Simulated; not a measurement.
# Charge state 0 of F_i (6-fold void) in CsCaF3 (Pm-3m)

One charge state (0) of a self-interstitial in CsCaF3 (Pm-3m), run in a cell of 60 host atoms with 1 F put in.

Calculated with an electronic-structure code; plane-wave PAW DFT, PBEsol; relaxation and single points of a defect supercell.

## (1) The structure

The cell holds 61 atoms: 12 Cs, 12 Ca and 37 F. Its edges and angles: a = 10.048 Å, b = 12.710 Å, c = 8.987 Å, α = 90.0°, β = 90.0°, γ = 108.4°. It derives from CsCaF3 (space group Pm-3m). Nearest the centre at fractional (0.667, 0.667, 0.250): F61 at 0.00 Å, F39 at 2.25 Å, F42 at 2.25 Å, Cs33 at 2.25 Å, Cs48 at 2.25 Å, F41 at 2.25 Å, F38 at 2.25 Å, Ca36 at 3.18 Å.

As a file:

```xyz
61
Lattice="8.9875 4.4937 0.0000 -8.9875 8.9875 0.0000 0.0000 0.0000 8.9875" Properties=species:S:1:pos:R:3 pbc="T T T"
Cs    0.0000    0.0000    0.0000
Cs    0.0000    4.4937    0.0000
Cs    4.4937    4.4937    0.0000
Ca   -2.2469    2.2469    2.2469
Ca    2.2469    2.2469    2.2469
Ca    2.2469    6.7406    2.2469
F     0.0000    2.2469    2.2469
F     4.4937    2.2469    2.2469
F     4.4937    6.7406    2.2469
F    -2.2469    4.4937    2.2469
F     2.2469    4.4937    2.2469
F     6.7406    4.4937    2.2469
F    -2.2469    2.2469    0.0000
F     2.2469    2.2469    0.0000
F     2.2469    6.7406    0.0000
Cs    0.0000    0.0000    4.4937
Cs    0.0000    4.4937    4.4937
Cs    4.4937    4.4937    4.4937
Ca   -2.2469    2.2469    6.7406
Ca    2.2469    2.2469    6.7406
Ca    2.2469    6.7406    6.7406
F     0.0000    2.2469    6.7406
F     4.4937    2.2469    6.7406
F     4.4937    6.7406    6.7406
F    -2.2469    4.4937    6.7406
F     2.2469    4.4937    6.7406
F     6.7406    4.4937    6.7406
F    -2.2469    2.2469    4.4937
F     2.2469    2.2469    4.4937
F     2.2469    6.7406    4.4937
Cs   -4.4937    4.4937    0.0000
Cs   -4.4937    8.9875    0.0000
Cs    0.0000    8.9875    0.0000
Ca   -6.7406    6.7406    2.2469
Ca   -2.2469    6.7406    2.2469
Ca   -2.2469   11.2343    2.2469
F    -4.4937    6.7406    2.2469
F     0.0000    6.7406    2.2469
F     0.0000   11.2343    2.2469
F    -6.7406    8.9875    2.2469
F    -2.2469    8.9875    2.2469
F     2.2469    8.9875    2.2469
F    -6.7406    6.7406    0.0000
F    -2.2469    6.7406    0.0000
F    -2.2469   11.2343    0.0000
Cs   -4.4937    4.4937    4.4937
Cs   -4.4937    8.9875    4.4937
Cs    0.0000    8.9875    4.4937
Ca   -6.7406    6.7406    6.7406
Ca   -2.2469    6.7406    6.7406
Ca   -2.2469   11.2343    6.7406
F    -4.4937    6.7406    6.7406
F     0.0000    6.7406    6.7406
F     0.0000   11.2343    6.7406
F    -6.7406    8.9875    6.7406
F    -2.2469    8.9875    6.7406
F     2.2469    8.9875    6.7406
F    -6.7406    6.7406    4.4937
F    -2.2469    6.7406    4.4937
F    -2.2469   11.2343    4.4937
F     0.0000    8.9875    2.2469
```

Known beforehand: the electronic dielectric constant, 2.41, and the static one, 9.75, from a response run on this crystal (DFPT, PBEsol) at that run's own cell.

The cell's shortest repeat is 9.0 Å.

The run is spin-polarised, with the moment locked to 1 μB.

## (2) Relaxation, PBEsol

Random displacements of about 0.05 Å break the site symmetry at the start, so that the relaxation can reach a distorted minimum if there is one. Forces are taken at one point at (¼, ¼, ¼). The electron count is odd, so at least one spin is unpaired; this run locks the moment at 1 μB.

Input file q0_M1.relax/input.yaml:

```yaml
crystal:
  lattice:
    - [8.98746522, 4.49373261, 0.0]
    - [-4.49373261, 4.49373261, 0.0]
    - [0.0, 0.0, 4.49373261]
  atoms:
    - { symbol: Cs, position: [0.0, 0.0, 0.0] }
    - { symbol: Cs, position: [0.33333333, 0.66666667, 0.0] }
    - { symbol: Cs, position: [0.66666667, 0.33333333, 0.0] }
    - { symbol: Ca, position: [0.0, 0.5, 0.5] }
    - { symbol: Ca, position: [0.33333333, 0.16666667, 0.5] }
    - { symbol: Ca, position: [0.66666667, 0.83333333, 0.5] }
    - { symbol: F, position: [0.16666667, 0.33333333, 0.5] }
    - { symbol: F, position: [0.5, 0.0, 0.5] }
    - { symbol: F, position: [0.83333333, 0.66666667, 0.5] }
    - { symbol: F, position: [0.16666667, 0.83333333, 0.5] }
    - { symbol: F, position: [0.5, 0.5, 0.5] }
    - { symbol: F, position: [0.83333333, 0.16666667, 0.5] }
    - { symbol: F, position: [0.0, 0.5, 0.0] }
    - { symbol: F, position: [0.33333333, 0.16666667, 0.0] }
    - { symbol: F, position: [0.66666667, 0.83333333, 0.0] }
  supercell: [1, 2, 2]
  defects:
    - { interstitial: { symbol: F, position: [0.666667, 0.666667, 0.25] } }
basis:
  ecutwfc: 420
  xc_grid: 2
hamiltonian:
  xc: pbesol
kpoints:
  mp_grid: { grid: [1, 1, 1], shift: [0.25, 0.25, 0.25] }
magnetization:
  spin_polarized: true
  initial_magnetization: 1
  spin_locking: { lock_magnetization: hard }
scf:
  occupations: { method: fixed }
  max_iter: 60
output:
  forces: true
  charged_corrections: { epsilon: 2.41, static_epsilon: 9.75 }
relax:
  f_tol: 0.02
  max_steps: 80
  random_displacement: { amplitude: 0.05, seed: 2316 }
checkpoint:
  write: "../q0_M1.relax.run"
  compress: false
  write_wavefunctions: true
  write_every: 100000
```

Started as:

```sh
$ dft run input.yaml --threads 4 --pin off --max-ram 7536MiB --backend cpu --events-out ev --progress --plain --runs-dir out
```

Numbers of over 12 decimals in the logs are rounded to 6 here.

Log:

```text
[... repeated set-up lines and file paths are left out, and long positions are rounded to six places ...]
Engine: dft, aarch64-unknown-linux-gnu
Pseudopotentials: kind: paw
Pseudopotential: Cs, paw, valence charge 9, recommended cutoff 420 eV (normal), Cs.paw
Pseudopotential: Ca, paw, valence charge 10, recommended cutoff 420 eV (normal), Ca.paw
Pseudopotential: F, paw, valence charge 7, recommended cutoff 420 eV (normal), F.paw
Functional definition: PBEsol
  exchange = pbesol_x
  correlation = pbesol_c
Crystal: 61 atoms, lattice volume = 1088.937 Å³
Basis set: ecut = 420 eV, 21293 PW (Γ), exchange–correlation on 144×180×128 points (8 copies of the dense FFT grid, shifted against one another)
Bands: 305, of which v1, the nominal top of the filled ones, is band 244 counted from 1 (243 counted from 0)
Symmetry: 1 space group operations
k-points: 1
Non-local potential: Cs, projectors of the file, l = 0: 3, l = 1: 2, l = 2: 2, l = 3: 2
Non-local potential: Ca, projectors of the file, l = 0: 3, l = 1: 2, l = 2: 2
Non-local potential: F, projectors of the file, l = 0: 2, l = 1: 2, l = 2: 1
PAW form: soft (Blöchl's): semilocal exchange-correlation on the pseudo side does not see the compensation charge
PAW frozen core: Cs, regenerated for the run's functional, and the local potential with it (the file was generated under x = pbe(κ = 0.804, μ = 0.219515), c = pbe(β = 0.066725))
PAW frozen core: Ca, regenerated for the run's functional, and the local potential with it (the file was generated under x = pbe(κ = 0.804, μ = 0.219515), c = pbe(β = 0.066725))
PAW frozen core: F, regenerated for the run's functional, and the local potential with it (the file was generated under x = pbe(κ = 0.804, μ = 0.219515), c = pbe(β = 0.066725))
PAW one-centre angular grid: Cs, 194 points (default); XC on 64 Gauss nodes
PAW one-centre angular grid: Ca, 110 points (default); XC on 64 Gauss nodes
PAW one-centre angular grid: F, 110 points (default); XC on 64 Gauss nodes
Initial density: superposition of atomic densities (chi_scale 0.1, normalization cell, long waves kept (reshape's long-wave potential 0.32 eV rms))
Starting moments: Σ|m| = 1 μB on 61 of 61 sites
Initial wavefunctions: pseudopotential atomic-orbital guess
Functional: x = pbesol(κ = 0.804, μ = 0.123457), c = pbesol(β = 0.046)
SCF iter   1: F=—  HF=-118357.514746 eV  |F-HF|=—  |Δ(HF+E_count)|=         —  Δρ=9.55e-2 (↑9.26e-2 ↓9.55e-2)  dr2=3.57e2  dr2_m=8.04e-1  M=1.000 μB ∫|m|=1.090 μB  β_m=0.30  ethr=3.10e-3  ⟨swp⟩=7.0  Hψ=2050  notcnv=0  defer=122
preconditioner: auto → Resta (q_TF=auto, 2.386 Å⁻¹)  ε∞=5.7  [insulator: Δε(μ)=0.082 eV  Ē_g=8.918 eV  n_scr=252 (ndim 8)  ℏωp=19.3 eV  f_vac=0.000  ε∞_Penn≈5.7]
spin=Collinear: Resta preconditioning applied to the charge; magnetization (m = ρ↑ − ρ↓) channel mixes plain (no charge-response kernel on spin).
SCF iter   2: F=—  HF=-118284.092386 eV  |F-HF|=—  |Δ(HF+E_count)|=    7.34e1  Δρ=2.57e-2 (↑2.11e-2 ↓2.57e-2)  dr2=3.39e1  dr2_m=6.77e-1  M=1.000 μB ∫|m|=1.088 μB  β_m=0.34  ethr=3.10e-3  ⟨swp⟩=8.0  Hψ=1475  notcnv=0  defer=122
SCF iter   3: F=—  HF=-118276.742589 eV  |F-HF|=—  |Δ(HF+E_count)|=    7.35e0  Δρ=1.67e-2 (↑1.22e-2 ↓1.67e-2)  dr2=1.14e1  dr2_m=3.95e-1  M=1.000 μB ∫|m|=1.092 μB  β_m=0.53  ethr=3.10e-3  ⟨swp⟩=9.0  Hψ=2038  notcnv=0  defer=114
SCF iter   4: F=—  HF=-118274.435013 eV  |F-HF|=—  |Δ(HF+E_count)|=    2.31e0  Δρ=2.41e-2 (↑7.50e-3 ↓2.41e-2)  dr2=6.96e0  dr2_m=1.03e0  M=1.000 μB ∫|m|=1.139 μB  β_m=0.48  ethr=2.35e-3  ⟨swp⟩=5.5  Hψ=1498  notcnv=0  defer=118
SCF iter   5: F=—  HF=-118273.540170 eV  |F-HF|=—  |Δ(HF+E_count)|=   8.95e-1  Δρ=1.98e-2 (↑3.73e-3 ↓1.98e-2)  dr2=2.52e0  dr2_m=8.92e-1  M=1.000 μB ∫|m|=1.166 μB  β_m=0.49  ethr=1.43e-3  ⟨swp⟩=3.5  Hψ=1285  notcnv=0  defer=119
SCF iter   6: F=—  HF=-118273.269762 eV  |F-HF|=—  |Δ(HF+E_count)|=   2.70e-1  Δρ=1.33e-2 (↑2.29e-3 ↓1.33e-2)  dr2=1.07e0  dr2_m=4.60e-1  M=1.000 μB ∫|m|=1.137 μB  β_m=0.74  ethr=5.18e-4  ⟨swp⟩=2.0  Hψ=1002  notcnv=0  defer=119
SCF iter   7: F=—  HF=-118273.264750 eV  |F-HF|=—  |Δ(HF+E_count)|=   5.01e-3  Δρ=1.75e-2 (↑2.05e-3 ↓1.75e-2)  dr2=1.25e0  dr2_m=7.86e-1  M=1.000 μB ∫|m|=1.120 μB  β_m=0.61  ethr=2.20e-4  ⟨swp⟩=5.5  Hψ=1054  notcnv=0  defer=119
SCF iter   8: F=—  HF=-118273.236753 eV  |F-HF|=—  |Δ(HF+E_count)|=   2.80e-2  Δρ=1.69e-2 (↑1.08e-3 ↓1.69e-2)  dr2=1.76e0  dr2_m=7.27e-1  M=1.000 μB ∫|m|=1.115 μB  β_m=0.80  ethr=2.20e-4  ⟨swp⟩=2.0  Hψ=1039  notcnv=0  defer=119
SCF iter   9: F=—  HF=-118273.231229 eV  |F-HF|=—  |Δ(HF+E_count)|=   5.52e-3  Δρ=7.48e-3 (↑1.21e-3 ↓7.48e-3)  dr2=3.99e-1  dr2_m=1.32e-1  M=1.000 μB ∫|m|=1.107 μB  β_m=0.67  ethr=2.20e-4  ⟨swp⟩=2.5  Hψ=735  notcnv=0  defer=119
SCF iter  10: F=—  HF=-118273.299148 eV  |F-HF|=—  |Δ(HF+E_count)|=   6.79e-2  Δρ=1.65e-2 (↑3.95e-4 ↓1.65e-2)  dr2=1.84e0  dr2_m=6.81e-1  M=1.000 μB ∫|m|=1.122 μB  β_m=0.60  ethr=8.19e-5  ⟨swp⟩=2.5  Hψ=1011  notcnv=0  defer=119  recentre
SCF iter  11: F=—  HF=-118273.221777 eV  |F-HF|=—  |Δ(HF+E_count)|=   7.74e-2  Δρ=9.20e-3 (↑3.82e-4 ↓9.20e-3)  dr2=3.47e-1  dr2_m=2.16e-1  M=1.000 μB ∫|m|=1.092 μB  β_m=0.67  ethr=8.19e-5  ⟨swp⟩=2.5  Hψ=816  notcnv=0  defer=119
SCF iter  12: F=—  HF=-118273.229690 eV  |F-HF|=—  |Δ(HF+E_count)|=   7.91e-3  Δρ=7.07e-3 (↑4.13e-4 ↓7.07e-3)  dr2=2.85e-1  dr2_m=1.25e-1  M=1.000 μB ∫|m|=1.099 μB  β_m=0.77  ethr=7.12e-5  ⟨swp⟩=2.0  Hψ=806  notcnv=0  defer=119
SCF iter  13: F=—  HF=-118273.224814 eV  |F-HF|=—  |Δ(HF+E_count)|=   4.88e-3  Δρ=6.49e-3 (↑2.89e-4 ↓6.49e-3)  dr2=1.46e-1  dr2_m=1.06e-1  M=1.000 μB ∫|m|=1.089 μB  β_m=0.70  ethr=5.86e-5  ⟨swp⟩=1.5  Hψ=499  notcnv=0  defer=119
SCF iter  14: F=—  HF=-118273.226705 eV  |F-HF|=—  |Δ(HF+E_count)|=   1.89e-3  Δρ=9.62e-3 (↑1.13e-4 ↓9.62e-3)  dr2=4.89e-1  dr2_m=2.32e-1  M=1.000 μB ∫|m|=1.089 μB  β_m=0.85  ethr=2.99e-5  ⟨swp⟩=2.0  Hψ=500  notcnv=0  defer=119  recentre
SCF iter  15: F=—  HF=-118273.224477 eV  |F-HF|=—  |Δ(HF+E_count)|=   2.23e-3  Δρ=5.93e-3 (↑1.01e-4 ↓5.93e-3)  dr2=1.21e-1  dr2_m=8.75e-2  M=1.000 μB ∫|m|=1.086 μB  β_m=0.58  ethr=2.99e-5  ⟨swp⟩=1.5  Hψ=499  notcnv=0  defer=119
SCF iter  16: F=—  HF=-118273.229721 eV  |F-HF|=—  |Δ(HF+E_count)|=   5.24e-3  Δρ=9.62e-3 (↑1.96e-4 ↓9.62e-3)  dr2=5.08e-1  dr2_m=2.31e-1  M=1.000 μB ∫|m|=1.088 μB  β_m=0.32  ethr=2.48e-5  ⟨swp⟩=2.5  Hψ=736  notcnv=0  defer=119  recentre
SCF iter  17: F=—  HF=-118273.227928 eV  |F-HF|=—  |Δ(HF+E_count)|=   1.79e-3  Δρ=8.86e-3 (↑3.02e-4 ↓8.86e-3)  dr2=4.28e-1  dr2_m=1.94e-1  M=1.000 μB ∫|m|=1.088 μB  β_m=0.05  ethr=2.48e-5  ⟨swp⟩=2.0  Hψ=575  notcnv=0  defer=119
[...]
relax step   1: F+E_penalty+E_count = -118273.23043567 eV  Δ(F+E_penalty+E_count) = +0.000e0 eV  max|allowed force component| = 2.655e0 eV/Å  Δτ_max = 0.0000 Å  (32 SCF iters, dr2 threshold 1.00e-5 eV, accepted)
[... the SCF cycles and remarks between the steps are left out from here to the last step ...]
relax step   2: F+E_penalty+E_count = -118274.52141964 eV  Δ(F+E_penalty+E_count) = -1.291e0 eV  max|allowed force component| = 1.509e0 eV/Å  Δτ_max = 0.1919 Å  (14 SCF iters, dr2 threshold 1.00e-4 eV, accepted)
relax step   3: F+E_penalty+E_count = -118274.87445360 eV  Δ(F+E_penalty+E_count) = -3.530e-1 eV  max|allowed force component| = 3.601e-1 eV/Å  Δτ_max = 0.1948 Å  (12 SCF iters, dr2 threshold 1.00e-4 eV, accepted)
relax step   4: F+E_penalty+E_count = -118275.05054197 eV  Δ(F+E_penalty+E_count) = -1.761e-1 eV  max|allowed force component| = 3.243e-1 eV/Å  Δτ_max = 0.2000 Å  (13 SCF iters, dr2 threshold 8.10e-6 eV, accepted)
relax step   5: F+E_penalty+E_count = -118275.16131475 eV  Δ(F+E_penalty+E_count) = -1.108e-1 eV  max|allowed force component| = 5.476e-1 eV/Å  Δτ_max = 0.2000 Å  (10 SCF iters, dr2 threshold 6.57e-6 eV, accepted)
relax step   6: F+E_penalty+E_count = -118275.26863494 eV  Δ(F+E_penalty+E_count) = -1.073e-1 eV  max|allowed force component| = 5.264e-1 eV/Å  Δτ_max = 0.1966 Å  (7 SCF iters, dr2 threshold 1.00e-4 eV, accepted)
relax step   7: F+E_penalty+E_count = -118275.37786344 eV  Δ(F+E_penalty+E_count) = -1.092e-1 eV  max|allowed force component| = 2.121e-1 eV/Å  Δτ_max = 0.1915 Å  (7 SCF iters, dr2 threshold 1.00e-4 eV, accepted)
relax step   8: F+E_penalty+E_count = -118275.49941482 eV  Δ(F+E_penalty+E_count) = -1.216e-1 eV  max|allowed force component| = 1.514e-1 eV/Å  Δτ_max = 0.2000 Å  (8 SCF iters, dr2 threshold 7.30e-6 eV, accepted)
relax step   9: F+E_penalty+E_count = -118275.57835971 eV  Δ(F+E_penalty+E_count) = -7.894e-2 eV  max|allowed force component| = 1.270e-1 eV/Å  Δτ_max = 0.1954 Å  (8 SCF iters, dr2 threshold 3.72e-6 eV, accepted)
relax step  10: F+E_penalty+E_count = -118275.61245586 eV  Δ(F+E_penalty+E_count) = -3.410e-2 eV  max|allowed force component| = 1.930e-1 eV/Å  Δτ_max = 0.2000 Å  (8 SCF iters, dr2 threshold 8.21e-6 eV, accepted)
relax step  11: F+E_penalty+E_count = -118275.61990199 eV  Δ(F+E_penalty+E_count) = -7.446e-3 eV  max|allowed force component| = 1.186e-1 eV/Å  Δτ_max = 0.0519 Å  (7 SCF iters, dr2 threshold 2.62e-5 eV, accepted)
relax step  12: F+E_penalty+E_count = -118275.62351362 eV  Δ(F+E_penalty+E_count) = -3.612e-3 eV  max|allowed force component| = 1.933e-2 eV/Å  Δτ_max = 0.0208 Å  (6 SCF iters, dr2 threshold 5.31e-6 eV, accepted)
iter 1 solved again at ethr=2.60e-10 eV; its pass at ethr=3.10e-3 eV (dr2=1.26e-6 eV) is discarded
SCF iter   1: F=—  HF=-118275.623514 eV  |F-HF|=—  |Δ(HF+E_count)|=         —  Δρ=5.37e-6 (↑4.87e-6 ↓5.37e-6)  dr2=1.26e-6  dr2_m=3.12e-8  M=1.000 μB ∫|m|=1.098 μB  β_m=0.30  ethr=2.60e-10  ⟨swp⟩=1.0  Hψ=1486  notcnv=0  defer=113
SCF iter   2: F=—  HF=-118275.623514 eV  |F-HF|=—  |Δ(HF+E_count)|=   4.24e-8  Δρ=3.72e-6 (↑3.54e-6 ↓3.72e-6)  dr2=7.55e-7  dr2_m=1.30e-8  M=1.000 μB ∫|m|=1.098 μB  β_m=0.65  ethr=2.59e-10  ⟨swp⟩=1.0  Hψ=497  notcnv=0  defer=113
SCF iter   3: F=—  HF=-118275.623514 eV  |F-HF|=—  |Δ(HF+E_count)|=   1.93e-7  Δρ=3.77e-6 (↑1.57e-6 ↓3.77e-6)  dr2=2.20e-7  dr2_m=1.97e-8  M=1.000 μB ∫|m|=1.098 μB  β_m=0.55  ethr=1.55e-10  ⟨swp⟩=2.0  Hψ=960  notcnv=0  defer=113
SCF iter   4: F=-118275.623514 eV  HF=-118275.623514 eV  |F-HF|=9.98e-9  |Δ(HF+E_count)|=   1.16e-8  Δρ=1.20e-6 (↑5.71e-7 ↓1.20e-6)  dr2=2.30e-8  dr2_m=1.94e-9  M=1.000 μB ∫|m|=1.098 μB  ethr=2.05e-11  ⟨swp⟩=3.0  Hψ=1568  notcnv=0
SCF 13 converged in 4 iterations: F = -118275.623514 eV  dr2 = 2.30e-8
relax step  13: F+E_penalty+E_count = -118275.62351390 eV  Δ(F+E_penalty+E_count) = -2.757e-7 eV  max|allowed force component| = 1.996e-2 eV/Å  Δτ_max = 0.0000 Å  (4 SCF iters, accepted)
NSCF: frozen V_eff on 1 k-points
the band table was solved once a step of the walk had ended and its energy, with any forces and stress, was formed, with the checks that follow a solve (2724 applications of the Hamiltonian). They found nothing against the state; [...]
SCF converged after 4 iterations
Magnetization: 1.0000 μB (244.0000 up, 243.0000 down)
Absolute magnetization: 1.0994 μB (∫|ρ↑−ρ↓|, with the PAW one-centre terms)
Spin contamination: 0.0022 ħ² per cell (⟨S²⟩ above its minimum at these occupations)
Per-site moments (μB) at R_I (Å): [(3.4102785460526196e-5, 1.297641), (0.00409073, 1.150654), (8.1887294357551e-5, 1.259866), [... 58 left out ...]
Free energy (F): -118275.623514 eV
Harris-Foulkes:  -118275.623514 eV  (|F-HF|=9.98e-9)
Internal energy: -118275.623514 eV  (E = F + TS)
E sigma→0 (E₀):  -118275.623514 eV
Fermi energy:    2.859178 (↑ 2.847425, ↓ 2.859178) eV
--- Per-component energies (eV) ---
  E_band       = -2969.639680
  E_kinetic    = 12711.403862
  E_local      = -34722.935708  (includes V_loc(G=0)·N_el)
  E_nonlocal   = 3878.319247
  E_hartree    = 12995.587098
  E_xc         = -6648.157726
  E_vxc        = -7357.742955  (∫ρ·V_xc dr)
  E_paw        = -77006.057109  (= ΣΔE_a)
  E_vpaw       = -3469.934727  (= ΣTr[D̂ρ^β])
  E_aug_tail   = 0.075114  (compensation charges beyond the density's cutoff)
  E_ewald      = -29488.584121
  E_core_change = 4.725830  (= ΣΔE_core)
  E_smearing   = -0.000000  (= −TS)
  E_closure    = -0.000000  (closes the sum)
  Σ components = -118275.623514   (vs F -118275.623514, Δ=0.00e0)
--- Forces (eV/Å), atoms counted from 1 ---
  atom   1  Cs    -0.00195380     0.00238365     0.00040488
  atom   2  Cs    -0.00132039    -0.00339857    -0.00577961
  [... 3 atoms left out ...]
  atom   6  Ca     0.01996160     0.00201957    -0.00000675
  [... 26 atoms left out ...]
  atom  33  Cs     0.00247294     0.00222020    -0.00812090
  atom  34  Ca     0.00897733     0.00323338     0.00012952
  [... 1 atom left out ...]
  atom  36  Ca    -0.00335706     0.01173947    -0.00037909
  [... 1 atom left out ...]
  atom  38  F     -0.00237086    -0.00183469    -0.00019387
  atom  39  F     -0.00333019    -0.00353093    -0.00016325
  [... 1 atom left out ...]
  atom  41  F      0.00643232     0.00168012    -0.00016411
  atom  42  F     -0.00720946    -0.00030192    -0.00043593
  [... 5 atoms left out ...]
  atom  48  Cs     0.00271470     0.00078352     0.00731756
  [... 12 atoms left out ...]
  atom  61  F      0.00085548     0.00452806     0.00032825
  max |Σ_I F_I| component: 1.11e-4 eV/Å
--- Band table (eV) ---
  k-point 0 ↑: bands = ["-32.6920", "-32.6878", "-32.6226", "-32.6194", [... 297 left out ...] "12.6930", "12.7414", "12.7709", "12.8040"]
  k-point 0 ↓: bands = ["-32.6937", "-32.6896", "-32.6226", "-32.6194", [... 297 left out ...] "12.6960", "12.7453", "12.7782", "12.8096"]
--- Relaxed structure (13 steps of the walk, 13 accepted, 0 SCFs on fresh bases) ---
  F+E_penalty+E_count = -118275.62351390 eV   max|allowed force component| = 1.996e-2 eV/Å
  atoms:
    - { symbol: Cs, position: [0.003136, 0.003140, 0.001755] }
    - { symbol: Cs, position: [0.327199, 0.327614, -0.017260] }
    [... 3 atoms left out ...]
    - { symbol: Ca, position: [0.668746, 0.420130, 0.249882] }
    [... 26 atoms left out ...]
    - { symbol: Cs, position: [0.679225, 0.678806, -0.017234] }
    - { symbol: Ca, position: [0.003773, 0.752154, 0.249879] }
    [... 1 atom left out ...]
    - { symbol: Ca, position: [0.669392, 0.919378, 0.249901] }
    [... 1 atom left out ...]
    - { symbol: F, position: [0.432391, 0.432550, 0.250163] }
    - { symbol: F, position: [0.835058, 0.834185, 0.249905] }
    [... 1 atom left out ...]
    - { symbol: F, position: [0.493399, 0.759613, 0.249908] }
    - { symbol: F, position: [0.849904, 0.580989, 0.249769] }
    [... 5 atoms left out ...]
    - { symbol: Cs, position: [0.679123, 0.678828, 0.516931] }
    [... 12 atoms left out ...]
    - { symbol: F, position: [0.573829, 0.573663, 0.249639] }
```

The job ended after 7 min (4 threads of Arm Neoverse V2, shared host; peak memory 3.5 GiB).

Relaxation path:

```
step  energy less that of the first step (eV)  largest force component (eV/Å)
   1                                   0.0000                          2.6552
   2                                  -1.2910                          1.5091
   3                                  -1.6440                          0.3601
   4                                  -1.8201                          0.3243
   5                                  -1.9309                          0.5476
   6                                  -2.0382                          0.5264
   7                                  -2.1474                          0.2121
   8                                  -2.2690                          0.1514
   9                                  -2.3479                          0.1270
  10                                  -2.3820                          0.1930
  11                                  -2.3895                          0.1186
  12                                  -2.3931                          0.0193
  13                                  -2.3931                          0.0200
```

The atoms that moved most (Å, from the sites as typed, ahead of the random displacement, the mean shift of all atoms taken out):

```csv
atom,dx,dy,dz,length
F61,0.002,-1.259,-0.002,1.259
F38,-0.001,-0.916,0.002,0.916
Cs33,0.004,0.160,-0.154,0.222
Cs48,0.003,0.159,0.153,0.221
Cs17,-0.004,-0.085,0.155,0.177
F42,0.170,0.047,-0.001,0.177
Cs2,-0.003,-0.085,-0.154,0.176
F10,-0.170,0.026,0.001,0.172
```

The largest force component ends at 0.0200 eV/Å, within the tolerance of 0.02 eV/Å. The energy fell by 2.39 eV, counted from the randomly displaced start.

Neighbours of F61 at the end:

```csv
atom,distance (Å)
F38,1.904
Ca6,2.428
Ca35,2.429
F41,2.729
F42,2.746
Cs33,2.787
Cs48,2.790
F15,3.281
F44,3.283
F30,3.284
F59,3.286
```

Among the atoms that came to bonding distance: F38–F61 1.90 Å (from 2.25).

[end of part 1 of 2]

[Logs are printed without paths, hosts, clocks, repeated set-up lines and the standing remarks that a program may print on its own settings, such as how far it seeks lower states.]

[Hosts, paths, dates, database ids (printed as entryN), source tags and the programs' standing remarks are cut or masked in the printed files.]

[A defect's name tells the site on which it was built; relaxed atoms can leave that site.]

[For some hosts the program warned that the k-mesh of the response run may be too coarse for force constants and the static dielectric constant; such warnings are not shown here.]
